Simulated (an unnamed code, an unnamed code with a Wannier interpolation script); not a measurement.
# G0W0 band structure of GaBO3 (R-3c)

Wanted: quasiparticle gap and band widths of GaBO3 (R-3c) over the whole zone.

Calculated with the unnamed code; LDA, Wannier functions and G0W0, plane waves, PAW.

Report form: the programs' logs are mostly left out.

## 1. Set-up

It takes space group R-3c (No. 167, trigonal). The conventional cell has a = 4.566 Å, b = 4.566 Å, c = 14.176 Å, α = 90.00°, β = 90.00°, γ = 120.00°. Nearest to Ga lie 6 O at 1.99 Å. Nearest to B lie 3 O at 1.38 Å. Nearest to O lie 1 B at 1.38 Å and 2 Ga at 1.99 Å. Farther neighbours and most contacts between anions are not listed.

The cell and positions come from the Crystallography Open Database and are kept as given unless a step says otherwise. The default PAW set here is soft_2. Its files were made with PBE.

## 2. LDA bands

Levels along a band path, at the cheap level, show where the edges lie and whether the meshes to come will hold them.

This step: DFT, LDA, plane waves, PAW.

input.yaml

```yaml
crystal:
  lattice:
    - [2.28295, 1.318061797, 4.7254666667]
    - [-2.28295, 1.318061797, 4.7254666667]
    - [0.0, -2.6361235941, 4.7254666667]
  atoms:
    - { symbol: Ga, position: [0.0, 0.0, 0.0] }
    - { symbol: Ga, position: [0.5, 0.5, 0.5] }
    - { symbol: B, position: [0.25, 0.25, 0.25] }
    - { symbol: B, position: [0.75, 0.75, 0.75] }
    - { symbol: O, position: [0.55201, 0.25, 0.94799] }
    - { symbol: O, position: [0.94799, 0.55201, 0.25] }
    - { symbol: O, position: [0.25, 0.94799, 0.55201] }
    - { symbol: O, position: [0.44799, 0.75, 0.05201] }
    - { symbol: O, position: [0.05201, 0.44799, 0.75] }
    - { symbol: O, position: [0.75, 0.05201, 0.44799] }
kpoints:
  mp_grid: { grid: [4, 4, 4] }
  band_path:
    path:
      - [[0.0, 0.0, 0.0], [0.5, 0.5, 0.5], [0.78146636, 0.21853364, 0.5]]
      - [[0.5, -0.21853364, 0.21853364], [0.5, 0.0, 0.0], [0.0, 0.0, 0.0], [0.35926682, -0.35926682, 0.0]]
      - [[0.64073318, 0.0, 0.35926682], [0.5, 0.0, 0.5], [0.0, 0.0, 0.0]]
    npoints: 10
hamiltonian:
  xc: lda
scf:
  occupations: { method: fermi_dirac, width: 0.02 }
  n_extra_bands: 45
output:
  eigenvalues: true
  fatbands: true
  write_density: true
  write_potential: true
  elf: true
  volumetric_format: npy
```

The run is started by

```
dft run input.yaml --threads 4 --pin off --max-ram 18432MiB --backend cpu --events-out ev --progress --plain --runs-dir out
```

Wall time 7.4 s (4 threads of Arm Neoverse V2, shared host); peak memory 0.45 GiB.

This step gave:

* filled bands: 34
* gap: 4.270 eV
* valence top at: Γ
* conduction bottom at: Γ
* least direct gap: 4.270 eV

The gap is direct, at Γ.

Electronic bands along the path, in eV, zero at the top of the highest nominally filled band:

| point | band 31 | band 32 | band 33 | band 34 | band 35 | band 36 | band 37 | band 38 |
| --- | --- | --- | --- | --- | --- | --- | --- | --- |
| Γ | -0.74 | -0.74 | 0.00 | 0.00 | 4.27 | 6.20 | 7.16 | 9.84 |
| halfway | -0.73 | -0.73 | -0.18 | -0.18 | 4.41 | 6.48 | 6.75 | 9.16 |
| T | -0.56 | -0.56 | -0.56 | -0.56 | 5.17 | 5.17 | 7.98 | 7.98 |
| halfway | -0.93 | -0.93 | -0.57 | -0.57 | 5.81 | 5.81 | 8.01 | 8.01 |
| H2 | -0.67 | -0.67 | -0.26 | -0.26 | 6.48 | 6.48 | 7.51 | 7.51 |
| jump to H0 | -0.67 | -0.67 | -0.26 | -0.26 | 6.48 | 6.48 | 7.51 | 7.51 |
| halfway | -0.81 | -0.81 | -0.12 | -0.12 | 6.16 | 6.16 | 7.58 | 7.58 |
| L | -0.95 | -0.95 | -0.16 | -0.16 | 5.92 | 5.92 | 7.65 | 7.65 |
| halfway | -1.11 | -0.52 | -0.43 | -0.08 | 5.28 | 6.48 | 6.51 | 9.19 |
| Γ | -0.74 | -0.74 | 0.00 | 0.00 | 4.27 | 6.20 | 7.16 | 9.84 |
| halfway | -0.92 | -0.63 | -0.31 | -0.16 | 5.56 | 6.28 | 6.82 | 8.87 |
| S0 | -0.94 | -0.64 | -0.23 | -0.08 | 6.36 | 6.64 | 7.25 | 7.69 |
| jump to S2 | -0.94 | -0.64 | -0.23 | -0.08 | 6.36 | 6.64 | 7.25 | 7.69 |
| halfway | -1.00 | -0.77 | -0.37 | -0.09 | 6.33 | 6.96 | 7.37 | 7.79 |
| F | -1.06 | -0.87 | -0.41 | -0.10 | 6.23 | 7.13 | 7.64 | 7.76 |
| halfway | -0.97 | -0.65 | -0.40 | -0.29 | 5.25 | 6.64 | 6.83 | 9.05 |
| Γ | -0.74 | -0.74 | 0.00 | 0.00 | 4.27 | 6.20 | 7.16 | 9.84 |

Valence density in the ac plane of the conventional cell at fractional y = 0.000, with atoms of Ga and B and O within 0.2 Å of it. It is the smooth field of the valence electrons, not physical close to the nuclei.

Ten steps, logarithmic in the rise over the least value, from '_' (0 e/Å³) to '@' (28 e/Å³), each cell a mean:
```
%%++::________..::--::::--##
....________..--****++--....
____________..--++**++::..__
______________....::..______
......::--::..____________..
..--==****++--..______..::::
..::--++**++--..______....::
____....::....______________
______________..::--::..____
____________..--****++--..__
--::..______..--++**++--::::
@@**::..________......::==%%
%%++::::----::..______..--##
....::==****++::________....
____..--++++==::____________
______....::..______________
....__________..::----::....
..::....______::==****++--::
..::..________..==++++==--::
________________........____
______..::--::..____________
____::==****++::____________
--::::==++++==::________..::
@@**::........________..==%%
```
Columns run along a (4.6 Å), rows up along c (14.2 Å), edges of the conventional cell, whose origin can differ from the input's. Atoms in or near the plane, at fractional coordinates: Ga at (0.00, 0.00), Ga at (0.00, 0.50), B at (0.00, 0.25), B at (0.00, 0.75), O at (0.64, 0.92), O at (0.70, 0.25), O at (0.67, 0.58), O at (0.36, 0.08), O at (0.30, 0.75), O at (0.33, 0.42).

Electrostatic potential energy in the ac plane of the conventional cell at fractional y = 0.000, with atoms of Ga and B and O within 0.2 Å of it. With pseudopotentials it is smooth inside the atoms' cores, unlike the true potential.

Ten even steps from '_' (-41 eV) to '@' (14 eV), each cell a mean:
```
++++**%%@@@@@@@@%%%%%%##++++
##%%%%@@@@@@@@**::__::##%%##
@@@@@@@@@@@@@@##--::==%%@@@@
@@@@@@@@@@@@@@@@@@@@@@@@@@@@
##%%@@%%##%%@@@@@@@@@@@@%%##
__::++..__::##@@@@@@@@%%++__
..--**--::--%%@@@@@@@@%%**::
%%@@@@@@@@@@@@@@@@@@@@@@@@%%
@@@@@@@@@@@@@@@@%%%%%%@@@@@@
@@@@@@@@@@@@@@**..__--%%@@@@
****%%@@@@@@@@##--::==####**
++++++%%@@@@@@@@@@@@@@##++++
++++**%%%%%%@@@@@@@@@@##++++
##%%%%++....==%%@@@@@@@@%%##
@@@@@@**--::++@@@@@@@@@@@@@@
@@@@@@@@@@@@@@@@@@@@@@@@@@@@
##%%@@@@@@@@@@@@@@%%%%%%%%##
__::##@@@@@@@@@@==____--==__
..--%%@@@@@@@@@@++::::++**::
%%@@@@@@@@@@@@@@@@@@@@@@@@%%
@@@@@@@@%%%%%%@@@@@@@@@@@@@@
@@@@@@++..__--%%@@@@@@@@@@@@
****%%**--::++@@@@@@@@%%##**
++++++%%@@@@@@@@@@@@@@##++++
```
Columns run along a (4.6 Å; values clipped at the 3rd and 97th percentile), rows up along c (14.2 Å), edges of the conventional cell, whose origin can differ from the input's. Atoms in or near the plane, at fractional coordinates: Ga at (0.00, 0.00), Ga at (0.00, 0.50), B at (0.00, 0.25), B at (0.00, 0.75), O at (0.64, 0.92), O at (0.70, 0.25), O at (0.67, 0.58), O at (0.36, 0.08), O at (0.30, 0.75), O at (0.33, 0.42).

## 3. Wannier functions (B:2p Ga:4s Ga:4p O:2p) on 8×8×8

Localised functions give a small Hamiltonian that interpolates between mesh points at no cost.

This step: maximally localised Wannier functions, LDA, plane waves, PAW.

input.yaml, the sections that differ from step 2:

```yaml
kpoints:
  mp_grid: { grid: [4, 4, 4] }
scf:
  occupations: { method: fixed }
  n_extra_bands: 45
output:
  wannier:
    kmesh: [8, 8, 8]
    projections:
      - { species: B, l: p, shell: 2 }
      - { species: Ga, l: s, shell: 4 }
      - { species: Ga, l: p, shell: 4 }
      - { species: O, l: p, shell: 2 }
    minimise: true
    write_hr: true
    seedname: w
    conv_tol: 1.0e-07
    max_iter: 4000
    disentanglement:
      window: [-0.43, 26.5]
      frozen_window: [-0.43, 14.75]
      conv_tol: 1.0e-08
# crystal, hamiltonian: as in step 2
```

Elapsed: 42 s, on 4 threads; peak memory 1.6 GiB; 2.3 min of CPU time.

Numbers from this step:

* gauge-invariant spread: 37.51 Å²
* diagonal spread: 0.07119 Å²
* off-diagonal spread: 6.876 Å²
* total spread: 44.46 Å²
* least projectability: 0.1952
* localisation steps: 116
* disentanglement steps: 255
* r.m.s. interpolation error: 2.01e-4 eV
* r.m.s. error near the gap: 2.51e-4 eV

Near the gap the model misses directly solved bands by 0.3 meV r.m.s. and by 2 meV at most in the window tested. This tests the starting bands, not the corrections carried with them.

Wannier functions, by row:

| function | x (Å) | y (Å) | z (Å) | spread (Å²) | nearest atom | distance (Å) |
| --- | --- | --- | --- | --- | --- | --- |
| 1 | 0.002 | -0.003 | 3.544 | 1.37 | B3 | 0.003 |
| 2 | 0.401 | 0.241 | 3.548 | 3.235 | B3 | 0.467 |
| 3 | -0.388 | -0.267 | 3.54 | 3.228 | B3 | 0.471 |
| 4 | -0.002 | -0.003 | 10.63 | 1.373 | B4 | 0.004 |
| 5 | -0.389 | 0.278 | 10.63 | 3.239 | B4 | 0.478 |
| 6 | 0.381 | -0.299 | 10.63 | 3.222 | B4 | 0.485 |
| 7 | 0.252 | 0.522 | 0.122 | 1.849 | Ga1 | 0.592 |
| 8 | 0.037 | 0.02 | 7.545 | 2.015 | Ga2 | 0.459 |
| 9 | 0.351 | -0.468 | 0.118 | 1.832 | Ga1 | 0.596 |
| 10 | -0.544 | -0.05 | 0.192 | 1.855 | Ga1 | 0.579 |
| 11 | -0.048 | -0.002 | -0.457 | 2.015 | Ga1 | 0.46 |
| 12 | 0.167 | -0.55 | 6.951 | 1.84 | Ga2 | 0.591 |
| 13 | -0.576 | 0.114 | 6.978 | 1.833 | Ga2 | 0.597 |
| 14 | 0.359 | 0.416 | 6.903 | 1.863 | Ga2 | 0.58 |
| 15 | 0.687 | -1.442 | 8.316 | 0.655 | O5 | 0.047 |
| 16 | 0.787 | -1.474 | 8.255 | 0.8 | O5 | 0.104 |
| 17 | 0.595 | -1.376 | 8.233 | 0.836 | O5 | 0.121 |
| 18 | 0.894 | 1.432 | 8.306 | 0.837 | O6 | 0.12 |
| 19 | 0.906 | 1.319 | 8.222 | 0.656 | O6 | 0.048 |
| 20 | 0.882 | 1.219 | 8.286 | 0.797 | O6 | 0.102 |
| 21 | -1.598 | 0.124 | 8.216 | 0.667 | O7 | 0.054 |
| 22 | -1.495 | 0.158 | 8.288 | 0.824 | O7 | 0.105 |
| 23 | -1.671 | 0.065 | 8.306 | 0.792 | O7 | 0.104 |
| 24 | -0.685 | 1.442 | 5.854 | 0.666 | O8 | 0.053 |
| 25 | -0.789 | 1.476 | 5.924 | 0.822 | O8 | 0.107 |
| 26 | -0.613 | 1.382 | 5.942 | 0.782 | O8 | 0.104 |
| 27 | -0.887 | -1.2 | 5.9 | 0.856 | O9 | 0.12 |
| 28 | -0.904 | -1.325 | 5.953 | 0.66 | O9 | 0.047 |
| 29 | -0.89 | -1.413 | 5.871 | 0.761 | O9 | 0.102 |
| 30 | 1.596 | -0.124 | 5.951 | 0.652 | O10 | 0.044 |
| 31 | 1.493 | -0.156 | 5.894 | 0.798 | O10 | 0.107 |
| 32 | 1.688 | -0.056 | 5.871 | 0.831 | O10 | 0.122 |

Frozen up to 7.27 eV; above it the model need not follow the bands. Electronic bands along the path, in eV, zero at the valence-band top:

| point | band 31 | band 32 | band 33 | band 34 | band 35 | band 36 | band 37 | band 38 |
| --- | --- | --- | --- | --- | --- | --- | --- | --- |
| Γ | -0.74 | -0.74 | 0.00 | 0.00 | 4.27 | 6.20 | 7.16 | 9.84 |
| halfway | -0.73 | -0.73 | -0.18 | -0.18 | 4.41 | 6.48 | 6.75 | 9.22 |
| T | -0.56 | -0.56 | -0.56 | -0.56 | 5.17 | 5.17 | 8.02 | 8.02 |
| halfway | -0.93 | -0.93 | -0.57 | -0.57 | 5.81 | 5.81 | 8.03 | 8.03 |
| H2 | -0.67 | -0.67 | -0.26 | -0.26 | 6.48 | 6.48 | 7.52 | 7.52 |
| jump to H0 | -0.67 | -0.67 | -0.26 | -0.26 | 6.48 | 6.48 | 7.52 | 7.52 |
| halfway | -0.81 | -0.81 | -0.12 | -0.12 | 6.16 | 6.16 | 7.60 | 7.60 |
| L | -0.95 | -0.95 | -0.16 | -0.16 | 5.92 | 5.92 | 7.67 | 7.67 |
| halfway | -1.11 | -0.52 | -0.43 | -0.08 | 5.28 | 6.48 | 6.51 | 9.81 |
| Γ | -0.74 | -0.74 | 0.00 | 0.00 | 4.27 | 6.20 | 7.16 | 9.84 |
| halfway | -0.92 | -0.63 | -0.31 | -0.16 | 5.56 | 6.28 | 6.81 | 9.48 |
| S0 | -0.94 | -0.64 | -0.23 | -0.08 | 6.36 | 6.64 | 7.25 | 7.69 |
| jump to S2 | -0.94 | -0.64 | -0.23 | -0.08 | 6.36 | 6.64 | 7.25 | 7.69 |
| halfway | -1.00 | -0.77 | -0.37 | -0.09 | 6.33 | 6.96 | 7.37 | 7.79 |
| F | -1.06 | -0.87 | -0.41 | -0.10 | 6.23 | 7.13 | 7.64 | 7.76 |
| halfway | -0.97 | -0.65 | -0.40 | -0.29 | 5.25 | 6.64 | 6.83 | 9.46 |
| Γ | -0.74 | -0.74 | 0.00 | 0.00 | 4.27 | 6.20 | 7.16 | 9.84 |

The same for Kohn-Sham, solved directly:

| point | band 31 | band 32 | band 33 | band 34 | band 35 | band 36 | band 37 | band 38 |
| --- | --- | --- | --- | --- | --- | --- | --- | --- |
| Γ | -0.74 | -0.74 | 0.00 | 0.00 | 4.27 | 6.20 | 7.16 | 9.84 |
| T | -0.56 | -0.56 | -0.56 | -0.56 | 5.17 | 5.17 | 7.98 | 7.98 |
| H2 | -0.67 | -0.67 | -0.26 | -0.26 | 6.48 | 6.48 | 7.51 | 7.51 |
| H0 | -0.67 | -0.67 | -0.26 | -0.26 | 6.48 | 6.48 | 7.51 | 7.51 |
| L | -0.95 | -0.95 | -0.16 | -0.16 | 5.92 | 5.92 | 7.65 | 7.65 |
| Γ | -0.74 | -0.74 | 0.00 | 0.00 | 4.27 | 6.20 | 7.16 | 9.84 |
| S0 | -0.94 | -0.64 | -0.23 | -0.08 | 6.36 | 6.64 | 7.25 | 7.69 |
| S2 | -0.94 | -0.64 | -0.23 | -0.08 | 6.36 | 6.64 | 7.25 | 7.69 |
| F | -1.06 | -0.87 | -0.41 | -0.10 | 6.23 | 7.13 | 7.64 | 7.76 |
| Γ | -0.74 | -0.74 | 0.00 | 0.00 | 4.27 | 6.20 | 7.16 | 9.84 |

## 4. G0W0 at every point of the mesh: 4×4×4 mesh, 320 empty bands, screening to 140 eV

G0W0 replaces the xc potential by the self-energy, built once from these orbitals. Only a window of levels is corrected, while the sums run over the empty bands that the input names.

This step: G0W0 on LDA, plane waves, PAW.

input.yaml, the sections that differ from step 3:

```yaml
scf:
  occupations: { method: fixed }
gw:
  n_empty_bands: 320
  ecut_chi: 140.0
  qp_bands: [v18, c3]
  screening: { model: contour_deformation }
# crystal, kpoints, hamiltonian: as in step 3
# output: removed
```

Wall time 7.2 min (4 threads); peak memory 0.97 GiB.

Numbers from this step:

```yaml
bands_summed: 354
rpa_eps_infinity_on_this_mesh_eigenvalues: 3.382, 3.788, 3.788
plane_waves_in_the_screening_matrix: 321
q_points_in_the_mesh: 64
g0w0_gap_on_the_mesh: 6.607 eV
k_of_the_valence_top: 0, 0, 0
k_of_the_conduction_bottom: 0, 0, 0
starting_gap_on_the_mesh: 4.270 eV
z_at_the_valence_top: 0.7811
z_at_the_conduction_bottom: 0.8314
least_direct_g0w0_gap_on_the_computed_points: 6.607 eV
```

The gap on the mesh goes from 4.27 eV to 6.61 eV, a correction of +2.34 eV. Between the two edge states, bare exchange in place of the xc potential would open the gap by 11.15 eV, and correlation takes back 8.81 eV.

## 5. Interpolating the corrections

A script adds the corrections, carried to the Wannier functions and back, to the LDA levels, along the path and on a 13×13×13 mesh.

* G0W0 gap over the zone: 6.607 eV
* valence top at: Γ
* conduction bottom at: Γ
* starting gap over the zone: 4.270 eV
* least direct G0W0 gap: 6.607 eV
* G0W0 gap on the mesh: 6.607 eV
* valence width, start: 7.763 eV
* valence width, G0W0: 8.027 eV
* gap by a rigid shift: 6.607 eV

Levels solved directly plus the interpolated quasiparticle correction. Limits: finite bands, cutoff and mesh; no spin-orbit coupling. The quasiparticle bands at the labelled points (eV, zero at the valence-band top of each set):

| point | band 31 | band 32 | band 33 | band 34 | band 35 | band 36 |
| --- | --- | --- | --- | --- | --- | --- |
| Γ | -0.78 | -0.78 | 0.00 | 0.00 | 6.61 | 8.60 |
| halfway | -0.78 | -0.78 | -0.19 | -0.19 | 6.80 | 9.12 |
| T | -0.61 | -0.61 | -0.61 | -0.61 | 7.65 | 7.65 |
| halfway | -1.02 | -1.02 | -0.63 | -0.63 | 8.35 | 8.35 |
| H2 | -0.69 | -0.69 | -0.31 | -0.31 | 9.11 | 9.11 |
| jump to H0 | -0.69 | -0.69 | -0.31 | -0.31 | 9.11 | 9.11 |
| halfway | -0.85 | -0.85 | -0.16 | -0.16 | 8.74 | 8.74 |
| L | -1.02 | -1.02 | -0.20 | -0.20 | 8.46 | 8.46 |
| halfway | -1.18 | -0.56 | -0.47 | -0.10 | 7.76 | 8.93 |
| Γ | -0.78 | -0.78 | 0.00 | 0.00 | 6.61 | 8.60 |
| halfway | -0.97 | -0.68 | -0.34 | -0.19 | 8.11 | 8.83 |
| S0 | -1.00 | -0.66 | -0.26 | -0.12 | 8.98 | 9.32 |
| jump to S2 | -1.00 | -0.66 | -0.26 | -0.12 | 8.98 | 9.32 |
| halfway | -1.06 | -0.82 | -0.40 | -0.12 | 8.95 | 9.73 |
| F | -1.11 | -0.95 | -0.43 | -0.13 | 8.84 | 9.96 |
| halfway | -1.04 | -0.71 | -0.44 | -0.33 | 7.73 | 9.29 |
| Γ | -0.78 | -0.78 | 0.00 | 0.00 | 6.61 | 8.60 |

The same for LDA:

| point | band 31 | band 32 | band 33 | band 34 | band 35 | band 36 |
| --- | --- | --- | --- | --- | --- | --- |
| Γ | -0.74 | -0.74 | 0.00 | 0.00 | 4.27 | 6.20 |
| T | -0.56 | -0.56 | -0.56 | -0.56 | 5.17 | 5.17 |
| H2 | -0.67 | -0.67 | -0.26 | -0.26 | 6.48 | 6.48 |
| H0 | -0.67 | -0.67 | -0.26 | -0.26 | 6.48 | 6.48 |
| L | -0.95 | -0.95 | -0.16 | -0.16 | 5.92 | 5.92 |
| Γ | -0.74 | -0.74 | 0.00 | 0.00 | 4.27 | 6.20 |
| S0 | -0.94 | -0.64 | -0.23 | -0.08 | 6.36 | 6.64 |
| S2 | -0.94 | -0.64 | -0.23 | -0.08 | 6.36 | 6.64 |
| F | -1.06 | -0.87 | -0.41 | -0.10 | 6.23 | 7.13 |
| Γ | -0.74 | -0.74 | 0.00 | 0.00 | 4.27 | 6.20 |

(Part 1 of 2 ends here.)

[Paths, hosts, dates, memory and timing lines, banners, echoed tables and standing remarks are left out of the program output.]

[Logs are printed without paths, hosts, clocks, repeated set-up lines and the standing remarks that a program may print on its own settings, such as how far it seeks lower states.]

[Runs of the session that timed out or met a known fault of the program may be left out.]

[Hosts, paths, dates, database ids (printed as entryN), source tags and the programs' standing remarks are cut or masked in the printed files.]
